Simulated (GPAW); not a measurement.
## Cost against accuracy in the optics of MoS2

Aim: to see which settings the spectrum of MoS2 depends on, and what each costs.

Calculated with GPAW 26.7.0; DFT, PBE, plane-wave PAW (GPAW data sets), scalar-relativistic, RPA, optical limit.

**1. The starting structure**

Symmetry: R3m, No. 160, trigonal system. The conventional cell has a = 3.160 Å, b = 3.160 Å, c = 18.450 Å, α = 90.00°, β = 90.00°, γ = 120.00°. Nearest to Mo lie 6 S at 2.39 Å. Nearest to S lie 3 Mo at 2.39 Å. Nearest to S lie 3 Mo at 2.39 Å. Farther neighbours and most contacts between anions are not listed.

Structure file:

```xyz
3
Lattice="1.5800 0.9122 6.1500 -1.5800 0.9122 6.1500 0.0000 -1.8244 6.1500" Properties=species:S:1:pos:R:3 pbc="T T T"
Mo    0.0000    0.0000    0.0000
S     0.0000    0.0000    7.6936
S     0.0000    0.0000    4.6125
```

**2. Dielectric function, RPA**

Local fields let the induced charge screen the field inside the cell, which as a rule lowers ε, most along directions where the density is uneven.

Input file df.py:

```python
from gpaw.response.df import DielectricFunction

df = DielectricFunction('full.gpw', frequencies={'type': 'nonlinear', 'domega0': 0.03, 'omega2': 8},
                        ecut=50,
                        eta=0.15,
                        nbands=39,
                        txt='df.txt')
for direction in ['x', 'z']:
    df.get_dielectric_function(xc='RPA', direction=direction, filename=f'df_{direction}.csv')
```

Launch:

```sh
OMP_NUM_THREADS=1 python df.py
```

Numbers of over 12 decimals in the logs are rounded to 6 here.

Output:

```text
Using integrator: PointIntegrator
NonLinearFrequencyDescriptor(from 0.000 to 89.957 eV, 531 points)
Nonperiodic BCs:  [False False False]
Using integrator: PointIntegrator
NonLinearFrequencyDescriptor(from 0.000 to 89.957 eV, 531 points)
Nonperiodic BCs:  [False False False]

Calculating chi0 body with:
    Ground state adapter containing:
    Number of spins: 1
    Number of kpoints: 1331
    Number of irreducible kpoints: 146
    Number of completely occupied states: 13
    Number of partially occupied states: 13

    Linear response parametrization:
    q_c: [0.0, 0.0, 0.0]
[...]
Calculating chi0 optical extensions with:
    Ground state adapter containing:
    Number of spins: 1
    Number of kpoints: 1331
    Number of irreducible kpoints: 146
    Number of completely occupied states: 13
    Number of partially occupied states: 13

    Linear response parametrization:
    Number of frequency points: 531
    Planewave cutoff: 50.0
    Number of bands: 39
    Number of planewaves: 43
    Broadening (eta): 0.15
Integrating chi0 head and wings.

Symmetries of q_c:
    Direct symmetries (Uq -> q): 6
    Indirect symmetries (TUq -> q): 6
In total 12 allowed symmetries.

146 groups of equivalent kpoints. 89.030804% reduction.

Integral kind: spectral function wings
```

It took 94 s on 1 thread of Intel Xeon 6975P-C (Granite Rapids), shared host; peak memory 0.32 GiB.

This step gave:

- electronic dielectric constant ε∞, mean over x, y and z (by symmetry where fewer were run): 11.01
- main peak of Im epsilon, first axis: 2.936 eV

The Im ε has structure finer than the step of the table below, so its rows give means over 0.5 eV, whole bins alone (the curve runs from 0 to 14.0 eV). Peaks (eV: height): E ∥ x 2.94: 22.8; E ∥ z 2.55: 4.62, 10.24: 5.98.

Values under the direct gap are tails of Lorentzian lines. Im ε against photon energy; means over each step:

```csv
photon energy (eV),E ∥ x,E ∥ z
0.5,0.191,0.0360
1.0,0.506,0.0867
1.5,1.76,0.194
2.0,5.73,0.679
2.5,14.0,3.60
3.0,21.4,3.47
3.5,15.3,2.96
4.0,13.4,2.74
4.5,12.6,2.62
5.0,10.1,2.91
5.5,7.76,2.58
6.0,6.95,2.77
6.5,6.44,2.69
7.0,4.94,2.57
7.5,3.70,2.93
8.0,2.95,3.01
8.5,2.13,3.15
9.0,2.30,4.29
9.5,3.02,5.45
10.0,3.75,5.63
10.5,3.90,5.72
11.0,3.53,5.41
11.5,3.51,5.20
12.0,3.01,5.41
12.5,2.63,4.32
13.0,2.19,3.44
13.5,2.06,3.04
```

**3. Scissors of 0.4 eV**

A scissors shift moves all empty bands up rigidly, as a cheap stand-in for the quasiparticle correction.

Changes to df.py since step 2:

```diff
@@ -6,2 +6,3 @@
                         nbands=39,
+                        eshift=0.4,
                         txt='df.txt')
```

Launch:

```sh
OMP_NUM_THREADS=1 python df.py
```

Output:

```text
Using integrator: PointIntegrator
NonLinearFrequencyDescriptor(from 0.000 to 89.957 eV, 531 points)
Nonperiodic BCs:  [False False False]
Using integrator: PointIntegrator
NonLinearFrequencyDescriptor(from 0.000 to 89.957 eV, 531 points)
Nonperiodic BCs:  [False False False]

Calculating chi0 body with:
    Ground state adapter containing:
    Number of spins: 1
    Number of kpoints: 1331
    Number of irreducible kpoints: 146
    Number of completely occupied states: 13
    Number of partially occupied states: 13

    Linear response parametrization:
    q_c: [0.0, 0.0, 0.0]
[...]
Calculating chi0 optical extensions with:
    Ground state adapter containing:
    Number of spins: 1
    Number of kpoints: 1331
    Number of irreducible kpoints: 146
    Number of completely occupied states: 13
    Number of partially occupied states: 13

    Linear response parametrization:
    Number of frequency points: 531
    Planewave cutoff: 50.0
    Number of bands: 39
    Number of planewaves: 43
    Broadening (eta): 0.15
Integrating chi0 head and wings.

Symmetries of q_c:
    Direct symmetries (Uq -> q): 6
    Indirect symmetries (TUq -> q): 6
In total 12 allowed symmetries.

146 groups of equivalent kpoints. 89.030804% reduction.

Integral kind: spectral function wings
```

The job ended after 66 s (1 thread; peak memory 0.32 GiB).

Read-outs, printed or worked out from the files:

```
electronic dielectric constant ε∞, mean over x, y and z (by symmetry where fewer were run) : 10.10
main peak of Im epsilon, first axis                                                        : 3.337 eV
```

The runs together, line E ∥ x. Table of Im ε, E ∥ x by photon energy; read off at these points:

```csv
photon energy (eV),base run,scissors of 0.4 eV
0.00,0,0
0.50,0.187,0.123
1.00,0.486,0.292
1.50,1.46,0.626
1.91,7.08,1.54
2.00,5.87,2.10
2.50,14.8,4.96
2.94,22.8,16.1
3.00,22.6,17.5
3.34,16.8,22.9
3.50,15.1,21.4
4.00,13.6,14.2
4.50,12.9,13.4
5.00,9.63,12.7
5.50,7.30,9.91
6.00,6.80,7.26
6.50,6.70,6.74
7.00,5.02,6.15
7.50,3.63,4.67
8.00,2.96,3.65
8.50,2.13,2.56
9.00,2.36,2.12
9.50,3.16,2.39
10.00,3.66,3.07
10.24,4.06,3.70
10.50,3.90,3.82
11.00,3.40,3.93
11.50,3.53,3.56
12.00,3.05,3.31
12.50,2.65,3.01
13.00,2.22,2.58
13.50,2.12,2.10
```

ε∞ goes from 11.0 to 10.1 and the main peak goes from 2.94 to 3.34 eV, in 70 % of the base run's time.

**4. Scissors of 0.8 eV**

Changes to df.py since step 3:

```diff
@@ -6,3 +6,3 @@
                         nbands=39,
-                        eshift=0.4,
+                        eshift=0.8,
                         txt='df.txt')
```

Launch:

```sh
OMP_NUM_THREADS=1 python df.py
```

Output:

```text
Using integrator: PointIntegrator
NonLinearFrequencyDescriptor(from 0.000 to 89.957 eV, 531 points)
Nonperiodic BCs:  [False False False]
Using integrator: PointIntegrator
NonLinearFrequencyDescriptor(from 0.000 to 89.957 eV, 531 points)
Nonperiodic BCs:  [False False False]

Calculating chi0 body with:
    Ground state adapter containing:
    Number of spins: 1
    Number of kpoints: 1331
    Number of irreducible kpoints: 146
    Number of completely occupied states: 13
    Number of partially occupied states: 13

    Linear response parametrization:
    q_c: [0.0, 0.0, 0.0]
[...]
Calculating chi0 optical extensions with:
    Ground state adapter containing:
    Number of spins: 1
    Number of kpoints: 1331
    Number of irreducible kpoints: 146
    Number of completely occupied states: 13
    Number of partially occupied states: 13

    Linear response parametrization:
    Number of frequency points: 531
    Planewave cutoff: 50.0
    Number of bands: 39
    Number of planewaves: 43
    Broadening (eta): 0.15
Integrating chi0 head and wings.

Symmetries of q_c:
    Direct symmetries (Uq -> q): 6
    Indirect symmetries (TUq -> q): 6
In total 12 allowed symmetries.

146 groups of equivalent kpoints. 89.030804% reduction.

Integral kind: spectral function wings
```

Run time: 64 s. Hardware: 1 thread; peak memory 0.32 GiB.

Numbers from this step:

```
electronic dielectric constant ε∞, mean over x, y and z (by symmetry where fewer were run) : 9.361
main peak of Im epsilon, first axis                                                        : 3.736 eV
```

The runs together, line E ∥ x. The Im ε, E ∥ x by photon energy; read off at these points:

```csv
photon energy (eV),base run,scissors of 0.8 eV
0.00,0,0
0.50,0.187,0.0865
1.00,0.486,0.195
1.50,1.46,0.371
1.91,7.08,0.663
2.00,5.87,0.773
2.50,14.8,3.28
2.94,22.8,5.03
3.00,22.6,5.55
3.50,15.1,19.5
3.72,13.6,23.0
4.00,13.6,19.1
4.50,12.9,13.7
5.00,9.63,12.9
5.50,7.30,12.1
6.00,6.80,9.78
6.50,6.70,7.50
7.00,5.02,6.81
7.50,3.63,5.68
8.00,2.96,4.30
8.50,2.13,3.61
9.00,2.36,2.33
9.50,3.16,2.09
10.00,3.66,2.44
10.24,4.06,3.13
10.50,3.90,3.20
11.00,3.40,4.03
11.50,3.53,3.80
12.00,3.05,3.79
12.50,2.65,3.15
13.00,2.22,2.89
13.50,2.12,2.48
```

ε∞ goes from 11.0 to 9.36 and the main peak goes from 2.94 to 3.74 eV, in 69 % of the base run's time.

**5. Scissors of 1.2 eV**

The gap is opened by hand; the transitions move up and the static response falls.

Changes to df.py since step 4:

```diff
@@ -6,3 +6,3 @@
                         nbands=39,
-                        eshift=0.8,
+                        eshift=1.2,
                         txt='df.txt')
```

Launch:

```sh
OMP_NUM_THREADS=1 python df.py
```

Output:

```text
Using integrator: PointIntegrator
NonLinearFrequencyDescriptor(from 0.000 to 89.957 eV, 531 points)
Nonperiodic BCs:  [False False False]
Using integrator: PointIntegrator
NonLinearFrequencyDescriptor(from 0.000 to 89.957 eV, 531 points)
Nonperiodic BCs:  [False False False]

Calculating chi0 body with:
    Ground state adapter containing:
    Number of spins: 1
    Number of kpoints: 1331
    Number of irreducible kpoints: 146
    Number of completely occupied states: 13
    Number of partially occupied states: 13

    Linear response parametrization:
    q_c: [0.0, 0.0, 0.0]
[...]
Calculating chi0 optical extensions with:
    Ground state adapter containing:
    Number of spins: 1
    Number of kpoints: 1331
    Number of irreducible kpoints: 146
    Number of completely occupied states: 13
    Number of partially occupied states: 13

    Linear response parametrization:
    Number of frequency points: 531
    Planewave cutoff: 50.0
    Number of bands: 39
    Number of planewaves: 43
    Broadening (eta): 0.15
Integrating chi0 head and wings.

Symmetries of q_c:
    Direct symmetries (Uq -> q): 6
    Indirect symmetries (TUq -> q): 6
In total 12 allowed symmetries.

146 groups of equivalent kpoints. 89.030804% reduction.

Integral kind: spectral function wings
```

It took 66 s on 1 thread; peak memory 0.32 GiB.

Read-outs, printed or worked out from the files:

| Quantity | Value |
| --- | --- |
| electronic dielectric constant ε∞, mean over x, y and z (by symmetry where fewer were run) | 8.751 |
| main peak of Im epsilon, first axis | 4.134 eV |

The runs together, line E ∥ x. Table of Im ε, E ∥ x by photon energy; read off at these points:

```csv
photon energy (eV),base run,scissors of 1.2 eV
0.00,0,0
0.50,0.187,0.0637
1.00,0.486,0.140
1.50,1.46,0.249
1.91,7.08,0.396
2.00,5.87,0.443
2.50,14.8,0.951
2.94,22.8,4.02
3.00,22.6,5.44
3.50,15.1,7.58
4.00,13.6,21.8
4.16,13.0,23.0
4.50,12.9,17.5
5.00,9.63,13.7
5.50,7.30,12.8
6.00,6.80,11.2
6.50,6.70,8.88
7.00,5.02,7.40
7.50,3.63,6.86
8.00,2.96,5.47
8.50,2.13,3.95
9.00,2.36,3.56
9.50,3.16,2.21
10.00,3.66,2.10
10.24,4.06,2.40
10.50,3.90,2.68
11.00,3.40,3.57
11.50,3.53,4.02
12.00,3.05,3.55
12.50,2.65,3.89
13.00,2.22,3.09
13.50,2.12,2.76
```

ε∞ goes from 11.0 to 8.75 and the main peak goes from 2.94 to 4.13 eV, in 70 % of the base run's time.

**6. Scissors of 1.6 eV**

Changes to df.py since step 5:

```diff
@@ -6,3 +6,3 @@
                         nbands=39,
-                        eshift=1.2,
+                        eshift=1.6,
                         txt='df.txt')
```

Launch:

```sh
OMP_NUM_THREADS=1 python df.py
```

Output:

```text
Using integrator: PointIntegrator
NonLinearFrequencyDescriptor(from 0.000 to 89.957 eV, 531 points)
Nonperiodic BCs:  [False False False]
Using integrator: PointIntegrator
NonLinearFrequencyDescriptor(from 0.000 to 89.957 eV, 531 points)
Nonperiodic BCs:  [False False False]

Calculating chi0 body with:
    Ground state adapter containing:
    Number of spins: 1
    Number of kpoints: 1331
    Number of irreducible kpoints: 146
    Number of completely occupied states: 13
    Number of partially occupied states: 13

    Linear response parametrization:
    q_c: [0.0, 0.0, 0.0]
[...]
Calculating chi0 optical extensions with:
    Ground state adapter containing:
    Number of spins: 1
    Number of kpoints: 1331
    Number of irreducible kpoints: 146
    Number of completely occupied states: 13
    Number of partially occupied states: 13

    Linear response parametrization:
    Number of frequency points: 531
    Planewave cutoff: 50.0
    Number of bands: 39
    Number of planewaves: 43
    Broadening (eta): 0.15
Integrating chi0 head and wings.

Symmetries of q_c:
    Direct symmetries (Uq -> q): 6
    Indirect symmetries (TUq -> q): 6
In total 12 allowed symmetries.

146 groups of equivalent kpoints. 89.030804% reduction.

Integral kind: spectral function wings
```

The job ended after 66 s (1 thread; peak memory 0.32 GiB).

Read-outs, printed or worked out from the files:

- electronic dielectric constant ε∞, mean over x, y and z (by symmetry where fewer were run): 8.234
- main peak of Im epsilon, first axis: 4.536 eV

The runs together, line E ∥ x. Table of Im ε, E ∥ x by photon energy; read off at these points:

```csv
photon energy (eV),base run,scissors of 1.6 eV
0.00,0,0
0.50,0.187,0.0485
1.00,0.486,0.104
1.50,1.46,0.179
1.91,7.08,0.269
2.00,5.87,0.294
2.50,14.8,0.517
2.94,22.8,1.04
3.00,22.6,1.19
3.50,15.1,7.11
4.00,13.6,11.0
4.50,12.9,23.0
5.00,9.63,16.1
5.50,7.30,13.7
6.00,6.80,12.9
6.50,6.70,10.2
7.00,5.02,7.93
7.50,3.63,7.10
8.00,2.96,6.94
8.50,2.13,5.31
9.00,2.36,3.72
9.50,3.16,3.40
10.00,3.66,2.16
10.24,4.06,2.12
10.50,3.90,2.23
11.00,3.40,3.02
11.50,3.53,3.73
12.00,3.05,3.92
12.50,2.65,3.38
13.00,2.22,3.76
13.50,2.12,3.08
```

ε∞ goes from 11.0 to 8.23 and the main peak goes from 2.94 to 4.54 eV, in 70 % of the base run's time.

**7. Scissors of 2 eV**

Changes to df.py since step 6:

```diff
@@ -6,3 +6,3 @@
                         nbands=39,
-                        eshift=1.6,
+                        eshift=2.0,
                         txt='df.txt')
```

Launch:

```sh
OMP_NUM_THREADS=1 python df.py
```

Output:

```text
Using integrator: PointIntegrator
NonLinearFrequencyDescriptor(from 0.000 to 89.957 eV, 531 points)
Nonperiodic BCs:  [False False False]
Using integrator: PointIntegrator
NonLinearFrequencyDescriptor(from 0.000 to 89.957 eV, 531 points)
Nonperiodic BCs:  [False False False]

Calculating chi0 body with:
    Ground state adapter containing:
    Number of spins: 1
    Number of kpoints: 1331
    Number of irreducible kpoints: 146
    Number of completely occupied states: 13
    Number of partially occupied states: 13

    Linear response parametrization:
    q_c: [0.0, 0.0, 0.0]
[...]
Calculating chi0 optical extensions with:
    Ground state adapter containing:
    Number of spins: 1
    Number of kpoints: 1331
    Number of irreducible kpoints: 146
    Number of completely occupied states: 13
    Number of partially occupied states: 13

    Linear response parametrization:
    Number of frequency points: 531
    Planewave cutoff: 50.0
    Number of bands: 39
    Number of planewaves: 43
    Broadening (eta): 0.15
Integrating chi0 head and wings.

Symmetries of q_c:
    Direct symmetries (Uq -> q): 6
    Indirect symmetries (TUq -> q): 6
In total 12 allowed symmetries.

146 groups of equivalent kpoints. 89.030804% reduction.

Integral kind: spectral function wings
```

It took 66 s on 1 thread; peak memory 0.32 GiB.

This step gave:

```
electronic dielectric constant ε∞, mean over x, y and z (by symmetry where fewer were run) : 7.792
main peak of Im epsilon, first axis                                                        : 4.942 eV
```

The runs together, line E ∥ x. Table of Im ε, E ∥ x by photon energy; read off at these points:

```csv
photon energy (eV),base run,scissors of 2 eV
0.00,0,0
0.50,0.187,0.0380
1.00,0.486,0.0807
1.50,1.46,0.135
1.91,7.08,0.195
2.00,5.87,0.211
2.50,14.8,0.338
2.94,22.8,0.555
3.00,22.6,0.601
3.50,15.1,1.56
4.00,13.6,6.02
4.50,12.9,14.9
4.93,9.90,23.2
5.00,9.63,23.0
5.50,7.30,15.3
6.00,6.80,13.7
6.50,6.70,12.9
7.00,5.02,9.72
7.50,3.63,7.35
8.00,2.96,6.85
8.50,2.13,6.73
9.00,2.36,5.06
9.50,3.16,3.66
10.00,3.66,2.98
10.24,4.06,2.28
10.50,3.90,2.15
11.00,3.40,2.37
11.50,3.53,3.16
12.00,3.05,3.68
12.50,2.65,3.91
13.00,2.22,3.40
13.50,2.12,3.55
```

ε∞ goes from 11.0 to 7.79 and the main peak goes from 2.94 to 4.94 eV, in 71 % of the base run's time.

**8. The ladder**

Times are for 1 thread of Intel Xeon 6975P-C (Granite Rapids), shared host. Results by setting:

```csv
no.,run,"electronic dielectric constant ε∞, mean over x, y and z (by symmetry where fewer were run)","main peak of Im epsilon, first axis (eV)",time,memory (GiB)
1,"dielectric function, RPA",11.01,2.936,94 s,0.32
2,scissors of 0.4 eV,10.10,3.337,66 s,0.32
3,scissors of 0.8 eV,9.361,3.736,64 s,0.32
4,scissors of 1.2 eV,8.751,4.134,66 s,0.32
5,scissors of 1.6 eV,8.234,4.536,66 s,0.32
6,scissors of 2 eV,7.792,4.942,66 s,0.32
```

**9. Results**

```yaml
electronic_dielectric_constant_eps_infinity_mean_over_x_y_and_z_by_symmetry_where_fewer_were_run_rpa: 11.0
main_peak_of_im_epsilon_first_axis: 2.94 eV
```

**Reading.** ε∞ moves most in “scissors of 2 eV” (-29 %), “scissors of 1.6 eV” (-25 %) and “scissors of 1.2 eV” (-21 %). Local fields change the static value along x from 14.48 to 13.65 (-6 %). Across the runs of step 8 the electronic dielectric constant ε∞, mean over x, y and z (by symmetry where fewer were run) runs from 7.79 (scissors of 2 eV) to 11.0 (dielectric function, RPA). Excitons and phonon-assisted transitions are missing; PBE gaps are as a rule too small, which pulls the onset down and ε∞ up. The sum runs over mesh points, so small or evenly spaced maxima can still be ripples of the mesh. In this version of GPAW the matrix elements of the optical limit are incomplete, which can lower ε − 1 by up to a tenth where first-row anions or d states rule, and shift it by more in d metals.

[Machine, clock and banner lines and Python warnings are left out of the logs.]

[Logs are printed without paths, hosts, clocks, repeated set-up lines and the standing remarks that a program may print on its own settings, such as how far it seeks lower states.]

[Hosts, paths, dates, database ids (printed as entryN), source tags and the programs' standing remarks are cut or masked in the printed files.]
